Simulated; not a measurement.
# In_Ga (0) in a 54-atom cell of GaN (F-43m), part 2 of 2

Aim: the structure, spin and electronic states of In_Ga in GaN (F-43m) with charge 0. The model is a cell of 54 host atoms with 1 Ga taken out and 1 In put in.

Plane-wave PAW DFT, r2SCAN; relaxation and single points of a defect supercell.

So far: The starting structure; Relaxing the atoms, r2SCAN.

## 3. Levels and charges at this geometry

Level of this step: plane-wave PAW DFT, r2SCAN; single point of a neutral defect supercell on the structure relaxed with r2SCAN; PAW set soft_1.

This run also reports how far each state near the gap is spread.

Contents of q0.point/input.yaml:

```yaml
crystal:
  checkpoint: "../q0.relax.run"
  host: checkpoint
basis:
  ecutwfc: 500
  xc_grid: 2
hamiltonian:
  xc: r2scan
  pseudopotentials: { kind: paw, paw: { folder: soft_1 } }
kpoints:
  mp_grid: { grid: [2, 2, 2], shift: [0.5, 0.5, 0.5] }
scf:
  occupations: { method: fixed }
  max_iter: 100
output:
  forces: true
  eigenvalues: true
  charged_corrections:
    epsilon: 6.0
    static_epsilon: 10.56
    defect_position: [0.333333, 0.666667, 0.666667]
  eigenstates: { localisation: true }
  populations: true
  band_densities: [{ bands: [v1, v1] }, { bands: [c1, c1] }]
  write_density: true
  write_potential: true
  volumetric_format: npy
checkpoint:
  read: "../q0.relax.run"
  write: "../q0.point.run"
  compress: false
  write_wavefunctions: false
  write_every: 100000
```

On the command line:

```bash
> dft run input.yaml --threads 4 --pin off --max-ram 7536MiB --backend cpu --events-out ev --progress --plain --runs-dir out
```

Numbers of over 12 decimals in the logs are rounded to 6 here.

The log of the run:

```text
[...]
Warning: at least one further symmetry operation maps every atom of the structure, as the run holds it, onto an atom to within 2.46e-5 (fractional), and is not used: no operation is sought that the atoms, as the run holds them, miss by more than 2.00e-5, [...]
crystal.checkpoint: the structure is that of <dir>, a `relax` run, at its step 5: its result, under r2scan at a charge of 0 e; 54 atoms read, 0 with a starting moment; crystal.structure_sha256 for this input is
[...]
Crystal: 54 atoms, lattice volume = 614.353 Å³
Basis set: ecut = 500 eV, 15593 PW (Γ), exchange–correlation on 144×144×144 points (8 copies of the dense FFT grid, shifted against one another)
Bands: 297, of which v1, the nominal top of the filled ones, is band 243 counted from 1 (242 counted from 0)
Symmetry: 1 space group operations
[...]
k-points: 4 of 8 (time reversal used)
[...]
SCF iter   1: F=—  HF=-114582.106112 eV  |F-HF|=—  |Δ(HF+E_count)|=         —  Δρ=1.90e-6  dr2=2.96e-8  dr2_τ=3.79e-10  ethr=1.93e-11  ⟨swp⟩=3.0  Hψ=2925  notcnv=0
[...]
SCF iter   2: F=-114582.106112 eV  HF=-114582.106112 eV  |F-HF|=1.16e-10  |Δ(HF+E_count)|=   2.66e-9  Δρ=1.28e-6  dr2=1.39e-8  dr2_τ=1.78e-10  ethr=6.09e-12  ⟨swp⟩=6.0  Hψ=5405  notcnv=0
SCF 1 converged in 2 iterations: F = -114582.106112 eV  dr2 = 1.39e-8
[...]
SCF converged after 2 iterations
Free energy (F): -114582.106112 eV
[...]
Internal energy: -114582.106112 eV  (E = F + TS)
E sigma→0 (E₀):  -114582.106112 eV
Fermi energy:    9.587264 eV
[...]
--- Forces (eV/Å), atoms counted from 1 ---
  atom   1  Ga     0.00042498     0.00011415    -0.00020533
  atom   2  N     -0.00017424     0.00067065     0.00007736
  [... 10 atoms left out ...]
  atom  13  Ga    -0.00060302     0.00096392    -0.00044424
  [... 3 atoms left out ...]
  atom  17  Ga    -0.00091413    -0.00010213     0.00039402
  atom  18  N     -0.00127932    -0.00099831    -0.00024855
  [... 6 atoms left out ...]
  atom  25  Ga     0.00035623     0.00093354    -0.00041857
  [... 3 atoms left out ...]
  atom  29  Ga    -0.00047987     0.00019165    -0.00126760
  atom  30  N      0.00174124    -0.00263487     0.00122961
  atom  31  Ga    -0.00002302    -0.00084537    -0.00069815
  [... 2 atoms left out ...]
  atom  34  N      0.00168148     0.00079555    -0.00251084
  atom  35  In    -0.00212113     0.00126184     0.00107875
  atom  36  N      0.00168573     0.00082331     0.00122650
  [... 18 atoms left out ...]
  max |Σ_I F_I| component: 5.22e-3 eV/Å
--- Band table (eV) ---
[...]
[... further k-points left out ...]
--- Löwdin populations: 54 sites ---
  site symbol       q [e]
     0     Ga     12.1641
     1      N      5.8055
  [... 10 atoms left out ...]
    12     Ga     12.1669
  [... 3 atoms left out ...]
    16     Ga     12.1669
    17      N      5.8363
  [... 6 atoms left out ...]
    24     Ga     12.1669
  [... 3 atoms left out ...]
    28     Ga     12.1669
    29      N      5.8363
    30     Ga     12.1669
  [... 2 atoms left out ...]
    33      N      5.8363
    34     In     11.9942
    35      N      5.8362
  [... 18 atoms left out ...]
  spilling = 0.001691 (of n_electrons = 486.000000)
--- Band densities, each state counted as filled ---
  window                                       electrons  max residual (eV)  cut levels
  bands: [v1, v1]                               2.000000            5.8e-10           1
  bands: [c1, c1]                               2.000000             1.1e-5           0
```

Wall time 55 s (4 threads of Arm Neoverse V1, shared host); peak memory 4.3 GiB.

From eigenstates.tsv, first k-point; energies on the run's zero. The participation number counts the atoms that a state is spread over, of 54; bands count from 0.

| spin | band | energy (eV) | occupation | participation | largest share on | share |
| --- | --- | --- | --- | --- | --- | --- |
| both | 237 | 8.907 | 2.00 | 29.0 | N18 | 0.08 |
| both | 238 | 8.907 | 2.00 | 29.0 | N30 | 0.07 |
| both | 239 | 9.135 | 2.00 | 30.9 | N18 | 0.08 |
| both | 240 | 9.135 | 2.00 | 30.9 | N30 | 0.08 |
| both | 241 | 9.587 | 2.00 | 32.3 | N18 | 0.07 |
| both | 242 | 9.587 | 2.00 | 32.3 | N30 | 0.06 |
| both | 243 | 12.404 | 0.00 | 52.8 | In35 | 0.03 |
| both | 244 | 14.096 | 0.00 | 44.5 | In35 | 0.06 |
| both | 245 | 14.200 | 0.00 | 50.8 | In35 | 0.03 |
| both | 246 | 14.265 | 0.00 | 50.3 | Ga11 | 0.03 |
| both | 247 | 14.265 | 0.00 | 50.3 | Ga27 | 0.03 |

Under r2SCAN at the first k-point of a 2×2×2 shifted mesh, the highest filled state is spread over 32 of 54 atoms, and the lowest empty one, 2.82 eV above it, is spread over 53 of 54 atoms.

Löwdin populations of the atoms near the centre, and their excess over far atoms of the same element, which can also hold differences between inequivalent host sites (the log counts sites from 0):

| atom | distance from the centre (Å) | electrons | excess |
| --- | --- | --- | --- |
| In35 | 0.01 | 11.994 | - |
| N30 | 2.09 | 5.836 | 0.029 |
| N18 | 2.09 | 5.836 | 0.029 |
| N36 | 2.10 | 5.836 | 0.028 |
| N34 | 2.10 | 5.836 | 0.028 |
| Ga25 | 3.20 | 12.167 | 0.004 |
| Ga13 | 3.20 | 12.167 | 0.004 |
| Ga29 | 3.21 | 12.167 | 0.004 |

Smooth density of the highest filled band in the ac plane at fractional y = 0.667, through the centre, with atoms of Ga and In within 0.45 Å of it.

Ten steps, logarithmic in the rise over the least value, from '0' (0.00 × 1e-2 Å⁻³) to '9' (2.14 × 1e-2 Å⁻³), each cell a mean:
```
874123315874133325874134425
444201112344311101343101113
666421103566642013565421025
788754211578864213678753125
579986542268986412579986313
258998566326898632247997532
415898578601577656503688656
952576579974245548961356559
874244337987412225874123326
343211112676531001343201111
555420024566542113555420013
577642124788863113577642013
468874213689985311468875211
136886432368997533146886432
403677547415788657503677546
851355449951467659961355448
863123326973145435984123314
333201112454212212454300001
555420013566531014676531013
577642013688853114788753102
468875211479985312579975311
146886433147997422247997543
503677547504687546404788657
962355448962466548951467559
```
Columns run along a (9.5 Å), rows up along c (9.5 Å). Atoms in or near the plane, at fractional coordinates: Ga at (0.00, 0.00), Ga at (0.00, 0.33), Ga at (0.00, 0.67), Ga at (0.33, 0.00), Ga at (0.33, 0.33), In at (0.33, 0.67), Ga at (0.67, 0.00), Ga at (0.67, 0.33), Ga at (0.67, 0.67).

Smooth density of the lowest empty band in the ac plane at fractional y = 0.667, through the centre, with atoms of Ga and In within 0.45 Å of it.

Ten even steps from '0' (-1.32 × 1e-2 Å⁻³) to '9' (1.02 × 1e-2 Å⁻³), each cell a mean:
```
358776776357766676357666676
667888887767776666666766677
666678887666666666666666666
666667887666666666566666666
669866898668976676567866676
668975788757986677667876677
666665666665666666666666666
066656664456666663056555662
358877886458877776357666666
667888998667998887667776667
666678888666788877666666766
566667887666667886666666766
668866787668866787668866676
667986688667986688667986677
666676666666776666666676676
066655663066666663166655662
257766676257766676357666676
667776666666776666666776677
666666766666666666656666766
566666666566666666566656666
568866676568866676568865676
667986677667876677667876677
666666665666666666666666665
166666663056655663156655663
```
Columns run along a (9.5 Å), rows up along c (9.5 Å). Atoms in or near the plane, at fractional coordinates: Ga at (0.00, 0.00), Ga at (0.00, 0.33), Ga at (0.00, 0.67), Ga at (0.33, 0.00), Ga at (0.33, 0.33), In at (0.33, 0.67), Ga at (0.67, 0.00), Ga at (0.67, 0.33), Ga at (0.67, 0.67).

Electrostatic potential energy in the ac plane at fractional y = 0.667, through the centre, with atoms of Ga and In within 0.45 Å of it. With pseudopotentials it is smooth inside the atoms' cores, unlike the true potential.

Ten even steps from '0' (-12 eV) to '9' (50 eV), each cell a mean:
```
983233326983233326983233326
342233332342233332342233332
222333333222333333222333333
333333333333333333333333333
332233222332233333332233333
232232100123223222232123222
522332000002333247622333257
962333100000233249972333259
983233200000133326983233226
442233320000133332342233322
222333333111233333222233333
333333333333333333333333333
332233333333333333332233323
232123222232223222232123222
522333247522333247522333247
962333259962333249962333249
983233326983233326983233326
342233322442233332443233332
222333333222233333222233333
333333333333333333333333333
332233323332233333332233323
232123222222123222232123222
522333258622333247522333258
962333249972333249962333259
```
Columns run along a (9.5 Å; values clipped at the 3rd and 97th percentile), rows up along c (9.5 Å). Atoms in or near the plane, at fractional coordinates: Ga at (0.00, 0.00), Ga at (0.00, 0.33), Ga at (0.00, 0.67), Ga at (0.33, 0.00), Ga at (0.33, 0.33), In at (0.33, 0.67), Ga at (0.67, 0.00), Ga at (0.67, 0.33), Ga at (0.67, 0.67).

From the caveats of place-levels on the r2SCAN run of this state at a 2×2×2 shifted mesh, each cut to its opening words:

- charge 0: its alignment with the host at atomic sites is doubtful: the mean over the far sites moves by +0.0900 eV from their farther parts to their nearer, more than [...]

## 4. Summary of results

```json
{
  "charge": "0",
  "total moment": "none, the run has no spin polarisation",
  "energy gained in the first finished relaxation of this state as set up": "2.78 eV, from the randomly displaced start",
  "largest displacement from the ideal sites": "0.15 Å",
  "neighbours of In35": "N 2.09, N 2.09, N 2.09, N 2.09, Ga 3.21, Ga 3.21, Ga 3.21, Ga 3.21, Ga 3.21, Ga 3.21, Ga 3.21, Ga 3.21, Ga 3.21, Ga 3.21 Å",
  "move of In35 off its site": "0.00 Å",
  "highest filled state at the first k-point": "spread over 32 of 54 atoms",
  "lowest empty state at the first k-point": "2.82 eV above it, spread over 53 of 54 atoms"
}
```

What this shows: At charge 0 the cell relaxes by 2.78 eV from its start (a figure that depends in part on that start) in its first finished relaxation; after the last one (r2SCAN) atoms stand up to 0.15 Å from the ideal sites; at the first k-point the highest filled state is spread over 32 of 54 atoms and the lowest empty one lies 2.82 eV above it. place-levels (r2SCAN) holds charge 0 at 0 μB, and puts (+1/0) at -0.01 eV (with band filling) and (0/−1) at 2.20 eV (with band filling) above the valence top, with a gap of 2.17 eV. The energy fell by 2.775 eV from the randomly displaced start; against the sites as typed, N36 ends farthest off, by 0.15 Å, once the mean shift is taken out. Limits: r2SCAN makes the gap too small and tends to spread out bound carriers; spin–orbit coupling, which can matter with heavy atoms, is left out.

[Logs are printed without paths, hosts, clocks, repeated set-up lines and the standing remarks that a program may print on its own settings, such as how far it seeks lower states.]

[Hosts, paths, dates, database ids (printed as entryN), source tags and the programs' standing remarks are cut or masked in the printed files.]

[A defect's name tells the site on which it was built; relaxed atoms can leave that site.]

[For some hosts the program warned that the k-mesh of the response run may be too coarse for force constants and the static dielectric constant; such warnings are not shown here.]
